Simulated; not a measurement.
# Charge state 0 of Au_Al in AlN (P6_3mc)

One charge state (0) of a substitutional impurity in AlN (P6_3mc), run in a cell of 72 host atoms with 1 Al taken out and 1 Au put in.

Calculated with an electronic-structure code; plane-wave PAW DFT, r2SCAN; relaxation and single points of a defect supercell.

### 1. The starting structure

The cell holds 72 atoms: 35 Al, 36 N and 1 Au. Its edges and angles: a = 9.320 Å, b = 9.320 Å, c = 9.956 Å, α = 90.0°, β = 90.0°, γ = 120.0°. It derives from AlN (space group P6_3mc). Nearest the centre at fractional (0.444, 0.556, 0.500): Au34 at 0.00 Å, N11 at 1.89 Å, N43 at 1.89 Å, N35 at 1.89 Å, N40 at 1.90 Å, Al9 at 3.07 Å, Al13 at 3.07 Å, Al41 at 3.07 Å.

Coordinates:

```xyz
72
Lattice="9.3196 0.0000 0.0000 -4.6598 8.0710 0.0000 0.0000 0.0000 9.9565" Properties=species:S:1:pos:R:3 pbc="T T T"
Al    1.5533    0.8968    2.4852
Al    0.0000    1.7936    4.9743
N     1.5533    0.8968    4.3848
N     0.0000    1.7936    1.8957
Al    1.5533    0.8968    7.4634
Al    0.0000    1.7936    9.9525
N     1.5533    0.8968    9.3631
N     0.0000    1.7936    6.8739
Al    0.0000    3.5871    2.4852
Al   -1.5533    4.4839    4.9743
N     0.0000    3.5871    4.3848
N    -1.5533    4.4839    1.8957
Al    0.0000    3.5871    7.4634
Al   -1.5533    4.4839    9.9525
N     0.0000    3.5871    9.3631
N    -1.5533    4.4839    6.8739
Al   -1.5533    6.2774    2.4852
Al   -3.1065    7.1742    4.9743
N    -1.5533    6.2774    4.3848
N    -3.1065    7.1742    1.8957
Al   -1.5533    6.2774    7.4634
Al   -3.1065    7.1742    9.9525
N    -1.5533    6.2774    9.3631
N    -3.1065    7.1742    6.8739
Al    4.6598    0.8968    2.4852
Al    3.1065    1.7936    4.9743
N     4.6598    0.8968    4.3848
N     3.1065    1.7936    1.8957
Al    4.6598    0.8968    7.4634
Al    3.1065    1.7936    9.9525
N     4.6598    0.8968    9.3631
N     3.1065    1.7936    6.8739
Al    3.1065    3.5871    2.4852
Au    1.5533    4.4839    4.9743
N     3.1065    3.5871    4.3848
N     1.5533    4.4839    1.8957
Al    3.1065    3.5871    7.4634
Al    1.5533    4.4839    9.9525
N     3.1065    3.5871    9.3631
N     1.5533    4.4839    6.8739
Al    1.5533    6.2774    2.4852
Al    0.0000    7.1742    4.9743
N     1.5533    6.2774    4.3848
N     0.0000    7.1742    1.8957
Al    1.5533    6.2774    7.4634
Al    0.0000    7.1742    9.9525
N     1.5533    6.2774    9.3631
N     0.0000    7.1742    6.8739
Al    7.7663    0.8968    2.4852
Al    6.2130    1.7936    4.9743
N     7.7663    0.8968    4.3848
N     6.2130    1.7936    1.8957
Al    7.7663    0.8968    7.4634
Al    6.2130    1.7936    9.9525
N     7.7663    0.8968    9.3631
N     6.2130    1.7936    6.8739
Al    6.2130    3.5871    2.4852
Al    4.6598    4.4839    4.9743
N     6.2130    3.5871    4.3848
N     4.6598    4.4839    1.8957
Al    6.2130    3.5871    7.4634
Al    4.6598    4.4839    9.9525
N     6.2130    3.5871    9.3631
N     4.6598    4.4839    6.8739
Al    4.6598    6.2774    2.4852
Al    3.1065    7.1742    4.9743
N     4.6598    6.2774    4.3848
N     3.1065    7.1742    1.8957
Al    4.6598    6.2774    7.4634
Al    3.1065    7.1742    9.9525
N     4.6598    6.2774    9.3631
N     3.1065    7.1742    6.8739
```

Screening for the image-charge correction: ε∞ = (4.49, 4.49, 4.72), ε0 = (8.15, 8.15, 9.65), computed on the host (DFPT, PBEsol, on the r2SCAN cell), and a cell off the functional's own equilibrium shifts the ionic part.

The cell's shortest repeat is 9.3 Å.

Spin is on, and the cell's moment is fixed at 2 μB.

### 2. Relaxing the atoms, r2SCAN

Random displacements of about 0.05 Å break the site symmetry at the start, so that the relaxation can reach a distorted minimum if there is one. Forces are taken at one point at (¼, ¼, ¼). The moment is locked at 2 μB to get this spin state; other moments, where tried, are runs of their own.

File q0_M2.relax/input.yaml:

```yaml
crystal:
  lattice:
    - [9.31956554, 9.0e-08, 0.0]
    - [-4.65978284, 8.07098046, 0.0]
    - [0.0, 0.0, 9.95647772]
  atoms:
    - { symbol: Al, position: [0.22222222, 0.11111111, 0.24960167] }
    - { symbol: Al, position: [0.11111111, 0.22222222, 0.49960167] }
    - { symbol: "N", position: [0.22222222, 0.11111111, 0.44039833] }
    - { symbol: "N", position: [0.11111111, 0.22222222, 0.19039833] }
    - { symbol: Al, position: [0.22222222, 0.11111111, 0.74960167] }
    - { symbol: Al, position: [0.11111111, 0.22222222, 0.99960167] }
    - { symbol: "N", position: [0.22222222, 0.11111111, 0.94039833] }
    - { symbol: "N", position: [0.11111111, 0.22222222, 0.69039833] }
    - { symbol: Al, position: [0.22222222, 0.44444444, 0.24960167] }
    - { symbol: Al, position: [0.11111111, 0.55555556, 0.49960167] }
    - { symbol: "N", position: [0.22222222, 0.44444444, 0.44039833] }
    - { symbol: "N", position: [0.11111111, 0.55555556, 0.19039833] }
    - { symbol: Al, position: [0.22222222, 0.44444444, 0.74960167] }
    - { symbol: Al, position: [0.11111111, 0.55555556, 0.99960167] }
    - { symbol: "N", position: [0.22222222, 0.44444444, 0.94039833] }
    - { symbol: "N", position: [0.11111111, 0.55555556, 0.69039833] }
    - { symbol: Al, position: [0.22222222, 0.77777778, 0.24960167] }
    - { symbol: Al, position: [0.11111111, 0.88888889, 0.49960167] }
    - { symbol: "N", position: [0.22222222, 0.77777778, 0.44039833] }
    - { symbol: "N", position: [0.11111111, 0.88888889, 0.19039833] }
    - { symbol: Al, position: [0.22222222, 0.77777778, 0.74960167] }
    - { symbol: Al, position: [0.11111111, 0.88888889, 0.99960167] }
    - { symbol: "N", position: [0.22222222, 0.77777778, 0.94039833] }
    - { symbol: "N", position: [0.11111111, 0.88888889, 0.69039833] }
    - { symbol: Al, position: [0.55555556, 0.11111111, 0.24960167] }
    - { symbol: Al, position: [0.44444444, 0.22222222, 0.49960167] }
    - { symbol: "N", position: [0.55555556, 0.11111111, 0.44039833] }
    - { symbol: "N", position: [0.44444444, 0.22222222, 0.19039833] }
    - { symbol: Al, position: [0.55555556, 0.11111111, 0.74960167] }
    - { symbol: Al, position: [0.44444444, 0.22222222, 0.99960167] }
    - { symbol: "N", position: [0.55555556, 0.11111111, 0.94039833] }
    - { symbol: "N", position: [0.44444444, 0.22222222, 0.69039833] }
    - { symbol: Al, position: [0.55555556, 0.44444444, 0.24960167] }
    - { symbol: Au, position: [0.44444444, 0.55555556, 0.49960167] }
    - { symbol: "N", position: [0.55555556, 0.44444444, 0.44039833] }
    - { symbol: "N", position: [0.44444444, 0.55555556, 0.19039833] }
    - { symbol: Al, position: [0.55555556, 0.44444444, 0.74960167] }
    - { symbol: Al, position: [0.44444444, 0.55555556, 0.99960167] }
    - { symbol: "N", position: [0.55555556, 0.44444444, 0.94039833] }
    - { symbol: "N", position: [0.44444444, 0.55555556, 0.69039833] }
    - { symbol: Al, position: [0.55555556, 0.77777778, 0.24960167] }
    - { symbol: Al, position: [0.44444444, 0.88888889, 0.49960167] }
    - { symbol: "N", position: [0.55555556, 0.77777778, 0.44039833] }
    - { symbol: "N", position: [0.44444444, 0.88888889, 0.19039833] }
    - { symbol: Al, position: [0.55555556, 0.77777778, 0.74960167] }
    - { symbol: Al, position: [0.44444444, 0.88888889, 0.99960167] }
    - { symbol: "N", position: [0.55555556, 0.77777778, 0.94039833] }
    - { symbol: "N", position: [0.44444444, 0.88888889, 0.69039833] }
    - { symbol: Al, position: [0.88888889, 0.11111111, 0.24960167] }
    - { symbol: Al, position: [0.77777778, 0.22222222, 0.49960167] }
    - { symbol: "N", position: [0.88888889, 0.11111111, 0.44039833] }
    - { symbol: "N", position: [0.77777778, 0.22222222, 0.19039833] }
    - { symbol: Al, position: [0.88888889, 0.11111111, 0.74960167] }
    - { symbol: Al, position: [0.77777778, 0.22222222, 0.99960167] }
    - { symbol: "N", position: [0.88888889, 0.11111111, 0.94039833] }
    - { symbol: "N", position: [0.77777778, 0.22222222, 0.69039833] }
    - { symbol: Al, position: [0.88888889, 0.44444444, 0.24960167] }
    - { symbol: Al, position: [0.77777778, 0.55555556, 0.49960167] }
    - { symbol: "N", position: [0.88888889, 0.44444444, 0.44039833] }
    - { symbol: "N", position: [0.77777778, 0.55555556, 0.19039833] }
    - { symbol: Al, position: [0.88888889, 0.44444444, 0.74960167] }
    - { symbol: Al, position: [0.77777778, 0.55555556, 0.99960167] }
    - { symbol: "N", position: [0.88888889, 0.44444444, 0.94039833] }
    - { symbol: "N", position: [0.77777778, 0.55555556, 0.69039833] }
    - { symbol: Al, position: [0.88888889, 0.77777778, 0.24960167] }
    - { symbol: Al, position: [0.77777778, 0.88888889, 0.49960167] }
    - { symbol: "N", position: [0.88888889, 0.77777778, 0.44039833] }
    - { symbol: "N", position: [0.77777778, 0.88888889, 0.19039833] }
    - { symbol: Al, position: [0.88888889, 0.77777778, 0.74960167] }
    - { symbol: Al, position: [0.77777778, 0.88888889, 0.99960167] }
    - { symbol: "N", position: [0.88888889, 0.77777778, 0.94039833] }
    - { symbol: "N", position: [0.77777778, 0.88888889, 0.69039833] }
  host:
    repeats: [3, 3, 2]
    atoms:
      - { symbol: Al, position: [0.66666667, 0.33333333, 0.49920333] }
      - { symbol: Al, position: [0.33333333, 0.66666667, 0.99920333] }
      - { symbol: "N", position: [0.66666667, 0.33333333, 0.88079667] }
      - { symbol: "N", position: [0.33333333, 0.66666667, 0.38079667] }
basis:
  ecutwfc: 500
  xc_grid: 2
hamiltonian:
  xc: r2scan
  pseudopotentials: { kind: paw, paw: { folder: soft_1 } }
kpoints:
  mp_grid: { grid: [1, 1, 1], shift: [0.25, 0.25, 0.25] }
magnetization:
  spin_polarized: true
  initial_magnetization: 2
  spin_locking: { lock_magnetization: hard }
scf:
  occupations: { method: fixed }
  max_iter: 60
output:
  forces: true
  charged_corrections:
    epsilon: [4.49, 4.49, 4.72]
    static_epsilon: [8.15, 8.15, 9.65]
    defect_position: [0.444444, 0.555556, 0.499602]
relax:
  f_tol: 0.02
  max_steps: 80
  random_displacement: { amplitude: 0.05, seed: 359 }
checkpoint:
  write: "../q0_M2.relax.run"
  compress: false
  write_wavefunctions: true
  write_every: 100000
```

Started as:

```
dft run input.yaml --threads 4 --pin off --max-ram 15073MiB --backend cpu --events-out ev --progress --plain --runs-dir out
```

Numbers of over 12 decimals in the logs are rounded to 6 here.

The log of the run:

```text
[... repeated set-up lines and file paths are left out, and long positions are rounded to six places ...]
Warning: This run holds its total moment fixed (magnetization.spin_locking.lock_magnetization: hard) and mixes its density by anderson or broyden (scf.mixing.algorithm, typed or taken by auto). [...]
Engine: dft, aarch64-unknown-linux-gnu
Pseudopotentials: kind: paw
Pseudopotential: Al, paw, valence charge 3, recommended cutoff 500 eV (meta_gga), soft_1/Al.paw
Pseudopotential: N, paw, valence charge 5, recommended cutoff 500 eV (meta_gga), soft_1/N.paw
Pseudopotential: Au, paw, valence charge 19, recommended cutoff 500 eV (meta_gga), soft_1/Au.paw
Functional definition: r2SCAN
  parameter k0 = 0.174
  parameter k1 = 0.065
  parameter a1 = 4.9479
  exchange = r2scan_x(k0 = k0, k1 = k1, a1 = a1)
  correlation = r2scan_c
Crystal: 72 atoms, lattice volume = 748.907 Å³
Basis set: ecut = 500 eV, 18913 PW (Γ), exchange–correlation on 144×144×150 points (8 copies of the dense FFT grid, shifted against one another)
Bands: 225, of which v1, the nominal top of the filled ones, is band 152 counted from 1 (151 counted from 0)
Symmetry: 1 space group operations
k-points: 1
Non-local potential: Al, projectors of the file, l = 0: 2, l = 1: 2, l = 2: 1
Non-local potential: N, projectors of the file, l = 0: 2, l = 1: 2, l = 2: 1
Non-local potential: Au, projectors of the file, l = 0: 3, l = 1: 2, l = 2: 2, l = 3: 1
PAW form: soft (Blöchl's): semilocal exchange-correlation on the pseudo side does not see the compensation charge
PAW frozen core: Al, regenerated for the run's functional (the file was generated under x = pbe(κ = 0.804, μ = 0.219515), c = pbe(β = 0.066725))
PAW frozen core: N, regenerated for the run's functional (the file was generated under x = pbe(κ = 0.804, μ = 0.219515), c = pbe(β = 0.066725))
PAW frozen core: Au, regenerated for the run's functional (the file was generated under x = pbe(κ = 0.804, μ = 0.219515), c = pbe(β = 0.066725))
PAW one-centre angular grid: Al, 302 points (default); XC on 160 Gauss nodes
PAW one-centre angular grid: N, 302 points (default); XC on 160 Gauss nodes
PAW one-centre angular grid: Au, 590 points (default); XC on 160 Gauss nodes
Initial density: superposition of atomic densities (chi_scale 0.1, normalization cell, long waves kept (reshape's long-wave potential 0.04 eV rms))
Starting moments: Σ|m| = 2 μB on 72 of 72 sites
Initial wavefunctions: pseudopotential atomic-orbital guess
Functional: x = r2scan, c = r2scan; τ floored in thin density (d = 2e-4 eV/Å³)
SCF iter   1: F=—  HF=-46075.270219 eV  |F-HF|=—  |Δ(HF+E_count)|=         —  Δρ=7.09e-2 (↑6.66e-2 ↓7.09e-2)  dr2=1.73e2  dr2_τ=5.02e0  dr2_m=6.82e-1  M=2.000 μB ∫|m|=2.017 μB  β_m=1.20  ethr=3.10e-3  ⟨swp⟩=6.0  Hψ=1692  notcnv=0  defer=132
preconditioner: auto → Resta (q_TF=auto, 2.348 Å⁻¹)  ε∞=3.4  [insulator: Δε(μ)=0.086 eV  Ē_g=15.092 eV  n_scr=162 (ndim 8)  ℏωp=23.3 eV  f_vac=0.000  ε∞_Penn≈3.4]
spin=Collinear: Resta preconditioning applied to the charge; magnetization (m = ρ↑ − ρ↓) channel mixes plain (no charge-response kernel on spin).
SCF iter   2: F=—  HF=-46041.360755 eV  |F-HF|=—  |Δ(HF+E_count)|=    3.39e1  Δρ=3.57e-2 (↑3.57e-2 ↓3.47e-2)  dr2=4.56e1  dr2_τ=4.16e-1  dr2_m=4.68e-2  M=2.000 μB ∫|m|=2.087 μB  β_m=1.20  ethr=3.10e-3  ⟨swp⟩=3.0  Hψ=784  notcnv=0  defer=138  κ⁻¹=1.0e0(r=1)
SCF iter   3: F=—  HF=-46036.964124 eV  |F-HF|=—  |Δ(HF+E_count)|=    4.40e0  Δρ=1.80e-2 (↑1.80e-2 ↓1.79e-2)  dr2=6.17e0  dr2_τ=6.24e-2  dr2_m=1.03e-2  M=2.000 μB ∫|m|=2.131 μB  β_m=1.20  ethr=3.10e-3  ⟨swp⟩=2.5  Hψ=766  notcnv=0  defer=139  κ⁻¹=6.5e-2(r=2)
SCF iter   4: F=—  HF=-46037.556285 eV  |F-HF|=—  |Δ(HF+E_count)|=   5.92e-1  Δρ=1.18e-2 (↑1.18e-2 ↓1.18e-2)  dr2=2.17e0  dr2_τ=3.09e-2  dr2_m=2.08e-3  M=2.000 μB ∫|m|=2.145 μB  β_m=1.20  ethr=2.03e-3  ⟨swp⟩=2.0  Hψ=471  notcnv=0  defer=141  κ⁻¹=7.6e-3(r=3)
SCF iter   5: F=—  HF=-46037.764108 eV  |F-HF|=—  |Δ(HF+E_count)|=   2.08e-1  Δρ=2.81e-3 (↑2.57e-3 ↓2.81e-3)  dr2=1.38e-1  dr2_τ=1.98e-3  dr2_m=1.40e-3  M=2.000 μB ∫|m|=2.135 μB  β_m=1.20  ethr=7.14e-4  ⟨swp⟩=2.0  Hψ=434  notcnv=0  defer=141  κ⁻¹=6.0e-4(r=4)
SCF iter   6: F=—  HF=-46037.767586 eV  |F-HF|=—  |Δ(HF+E_count)|=   3.48e-3  Δρ=1.11e-3 (↑1.11e-3 ↓9.73e-4)  dr2=1.67e-2  dr2_τ=4.90e-4  dr2_m=9.95e-4  M=2.000 μB ∫|m|=2.130 μB  β_m=1.20  ethr=4.54e-5  ⟨swp⟩=3.0  Hψ=622  notcnv=0  defer=142  κ⁻¹=4.1e-4(r=5)
SCF iter   7: F=—  HF=-46037.773096 eV  |F-HF|=—  |Δ(HF+E_count)|=   5.51e-3  Δρ=6.13e-4 (↑6.13e-4 ↓6.00e-4)  dr2=5.76e-3  dr2_τ=1.05e-4  dr2_m=4.32e-5  M=2.000 μB ∫|m|=2.130 μB  β_m=1.20  ethr=5.50e-6  ⟨swp⟩=2.0  Hψ=697  notcnv=0  defer=142  κ⁻¹=3.1e-5(r=6)
SCF iter   8: F=—  HF=-46037.773255 eV  |F-HF|=—  |Δ(HF+E_count)|=   1.58e-4  Δρ=3.63e-4 (↑3.54e-4 ↓3.63e-4)  dr2=1.87e-3  dr2_τ=4.47e-5  dr2_m=2.48e-5  M=2.000 μB ∫|m|=2.132 μB  β_m=1.20  ethr=1.90e-6  ⟨swp⟩=2.0  Hψ=503  notcnv=0  defer=142  κ⁻¹=1.0e-5(r=7)
SCF iter   9: F=—  HF=-46037.773740 eV  |F-HF|=—  |Δ(HF+E_count)|=   4.85e-4  Δρ=1.78e-4 (↑1.29e-4 ↓1.78e-4)  dr2=3.93e-4  dr2_τ=3.96e-6  dr2_m=7.58e-6  M=2.000 μB ∫|m|=2.132 μB  β_m=1.20  ethr=6.15e-7  ⟨swp⟩=2.0  Hψ=622  notcnv=0  defer=142  κ⁻¹=5.1e-7(r=8)
[...]
relax step   3: F+E_penalty+E_count = -46042.46200904 eV  Δ(F+E_penalty+E_count) = -8.247e-1 eV  max|allowed force component| = 3.473e-1 eV/Å  Δτ_max = 0.1292 Å  (8 SCF iters, dr2 threshold 1.00e-4 eV, accepted)
relax step   4: F+E_penalty+E_count = -46042.48778881 eV  Δ(F+E_penalty+E_count) = -2.578e-2 eV  max|allowed force component| = 1.514e-1 eV/Å  Δτ_max = 0.0731 Å  (8 SCF iters, dr2 threshold 7.54e-6 eV, accepted)
relax step   5: F+E_penalty+E_count = -46042.49493169 eV  Δ(F+E_penalty+E_count) = -7.143e-3 eV  max|allowed force component| = 1.942e-2 eV/Å  Δτ_max = 0.0154 Å  (8 SCF iters, dr2 threshold 1.43e-6 eV, accepted)
[...]
relax step   6: F+E_penalty+E_count = -46042.49493172 eV  Δ(F+E_penalty+E_count) = -3.359e-8 eV  max|allowed force component| = 1.942e-2 eV/Å  Δτ_max = 0.0000 Å  (2 SCF iters, accepted)
NSCF: frozen V_eff on 1 k-points
the band table was solved once a step of the walk had ended and its energy, with any forces and stress, was formed, with the checks that follow a solve (2414 applications of the Hamiltonian). They found nothing against the state; [...]
iter 1 solved again at ethr=2.04e-11 eV; its pass at ethr=3.10e-3 eV (dr2=6.19e-8 eV) is discarded
SCF iter   1: F=—  HF=-46042.494932 eV  |F-HF|=—  |Δ(HF+E_count)|=         —  Δρ=1.81e-6 (↑1.81e-6 ↓1.80e-6)  dr2=6.19e-8  dr2_τ=8.79e-10  dr2_m=2.45e-10  M=2.000 μB ∫|m|=2.196 μB  β_m=1.20  ethr=2.04e-11  ⟨swp⟩=1.0  Hψ=1250  notcnv=0
SCF iter   2: F=-46042.494932 eV  HF=-46042.494932 eV  |F-HF|=2.21e-8  |Δ(HF+E_count)|=   1.74e-8  Δρ=1.35e-6 (↑1.34e-6 ↓1.35e-6)  dr2=3.43e-8  dr2_τ=4.25e-10  dr2_m=5.27e-11  M=2.000 μB ∫|m|=2.196 μB  ethr=2.04e-11  ⟨swp⟩=2.0  Hψ=762  notcnv=0
SCF 7 converged in 2 iterations: F = -46042.494932 eV  dr2 = 3.43e-8
NSCF: frozen V_eff on 1 k-points
the band table was solved once a step of the walk had ended and its energy, with any forces and stress, was formed, with the checks that follow a solve (1629 applications of the Hamiltonian). They found nothing against the state; [...]
SCF converged after 2 iterations
Stability not checked: this state was not tested for a lower state beside it, because the mixer in use, unlike msr1, does not test its closes by its own steps (another_mixer; see scf.mixing.algorithm and scf.lower_state_search)
Magnetization: 2.0000 μB (153.0000 up, 151.0000 down)
Absolute magnetization: 2.1991 μB (∫|ρ↑−ρ↓|, with the PAW one-centre terms)
Spin contamination: 0.0095 ħ² per cell (⟨S²⟩ above its minimum at these occupations)
Per-site moments (μB) at R_I (Å): [(4.0130001116312924e-5, 0.775331), (0.000451165, 0.748542), (0.00073127, 0.775431), [... 69 left out ...]
Free energy (F): -46042.494932 eV
Harris-Foulkes:  -46042.494932 eV  (|F-HF|=2.21e-8)
Internal energy: -46042.494932 eV  (E = F + TS)
E sigma→0 (E₀):  -46042.494932 eV
Fermi energy:    8.033189 (↑ 7.933785, ↓ 8.033189) eV
--- Per-component energies (eV) ---
  E_band       = 29.523341
  E_kinetic    = 6237.954648
  E_local      = -11234.143291  (includes V_loc(G=0)·N_el)
  E_nonlocal   = 1664.713879
  E_hartree    = 4456.695373
  E_xc         = -3637.873358
  E_vxc        = -4504.286326  (∫ρ·V_xc dr)
  E_paw        = -31060.251483  (= ΣΔE_a)
  E_vpaw       = -1293.316669  (= ΣTr[D̂ρ^β])
  E_aug_tail   = 0.000347  (compensation charges beyond the density's cutoff)
  E_vtau       = 245.211273  (kinetic-family band-sum trace: ∫τ·v_τ [+ j·A + Jᵃ·Aᵃ] dr)
  E_ewald      = -12466.246483
  E_core_change = -3.344564  (= ΣΔE_core)
  E_smearing   = -0.000000  (= −TS)
  E_closure    = -0.000000  (closes the sum)
  Σ components = -46042.494932   (vs F -46042.494932, Δ=0.00e0)
--- Forces (eV/Å), atoms counted from 1 ---
  atom   1  Al     0.00854674     0.00044648    -0.00024552
  atom   2  Al     0.00371491     0.00594781     0.00457005
  [... 6 atoms left out ...]
  atom   9  Al     0.00113398     0.00313363     0.01120882
  [... 1 atom left out ...]
  atom  11  N     -0.00039760     0.00596649    -0.00291743
  [... 1 atom left out ...]
  atom  13  Al     0.00265506     0.01379865    -0.01950940
  [... 20 atoms left out ...]
  atom  34  Au    -0.01039982     0.00125440    -0.01045037
  atom  35  N     -0.00096422     0.00333885     0.01380353
  [... 1 atom left out ...]
  atom  37  Al    -0.01350908     0.00501959    -0.01116099
  [... 2 atoms left out ...]
  atom  40  N      0.00749463     0.00434034     0.00191637
  atom  41  Al    -0.00441119    -0.00324523    -0.00866985
  [... 1 atom left out ...]
  atom  43  N     -0.00557188    -0.00550838     0.01882225
  [... 1 atom left out ...]
  atom  45  Al    -0.00754384    -0.00914117    -0.01837339
  [... 27 atoms left out ...]
  max |Σ_I F_I| component: 6.37e-3 eV/Å
--- Band table (eV) ---
  k-point 0 ↑: bands = ["-99.6086", "-50.5647", "-50.3653", "-50.3277", [... 217 left out ...] "18.1523", "18.2698", "18.3378", "18.4508"]
  k-point 0 ↓: bands = ["-99.1853", "-49.9668", "-49.8885", "-49.8880", [... 217 left out ...] "18.1724", "18.3224", "18.3758", "18.4867"]
--- Relaxed structure (6 steps of the walk, 6 accepted, 0 SCFs on fresh bases) ---
  F+E_penalty+E_count = -46042.49493172 eV   max|allowed force component| = 1.942e-2 eV/Å
  atoms:
    - { symbol: Al, position: [0.222227, 0.110373, 0.249307] }
    - { symbol: Al, position: [0.107178, 0.216176, 0.501146] }
    [... 6 atoms left out ...]
    - { symbol: Al, position: [0.218020, 0.440802, 0.245913] }
    [... 1 atom left out ...]
    - { symbol: N, position: [0.187788, 0.422699, 0.432288] }
    [... 1 atom left out ...]
    - { symbol: Al, position: [0.217973, 0.441357, 0.752881] }
    [... 20 atoms left out ...]
    - { symbol: Au, position: [0.437413, 0.563475, 0.495605] }
    - { symbol: N, position: [0.566384, 0.433758, 0.432905] }
    [... 1 atom left out ...]
    - { symbol: Al, position: [0.557583, 0.442571, 0.753029] }
    [... 2 atoms left out ...]
    - { symbol: N, position: [0.444597, 0.555512, 0.713532] }
    - { symbol: Al, position: [0.559585, 0.782387, 0.245898] }
    [... 1 atom left out ...]
    - { symbol: N, position: [0.577948, 0.812978, 0.432094] }
    [... 1 atom left out ...]
    - { symbol: Al, position: [0.558838, 0.782191, 0.752849] }
    [... 27 atoms left out ...]
```

The job ended after 3 min (4 threads of Arm Neoverse V2, shared host; peak memory 2.8 GiB).

(Part 1 of 2 ends here.)

[Logs are printed without paths, hosts, clocks, repeated set-up lines and the standing remarks that a program may print on its own settings, such as how far it seeks lower states.]

[Hosts, paths, dates, database ids (printed as entryN), source tags and the programs' standing remarks are cut or masked in the printed files.]

[A defect's name tells the site on which it was built; relaxed atoms can leave that site.]

[For some hosts the program warned that the k-mesh of the response run may be too coarse for force constants and the static dielectric constant; such warnings are not shown here.]
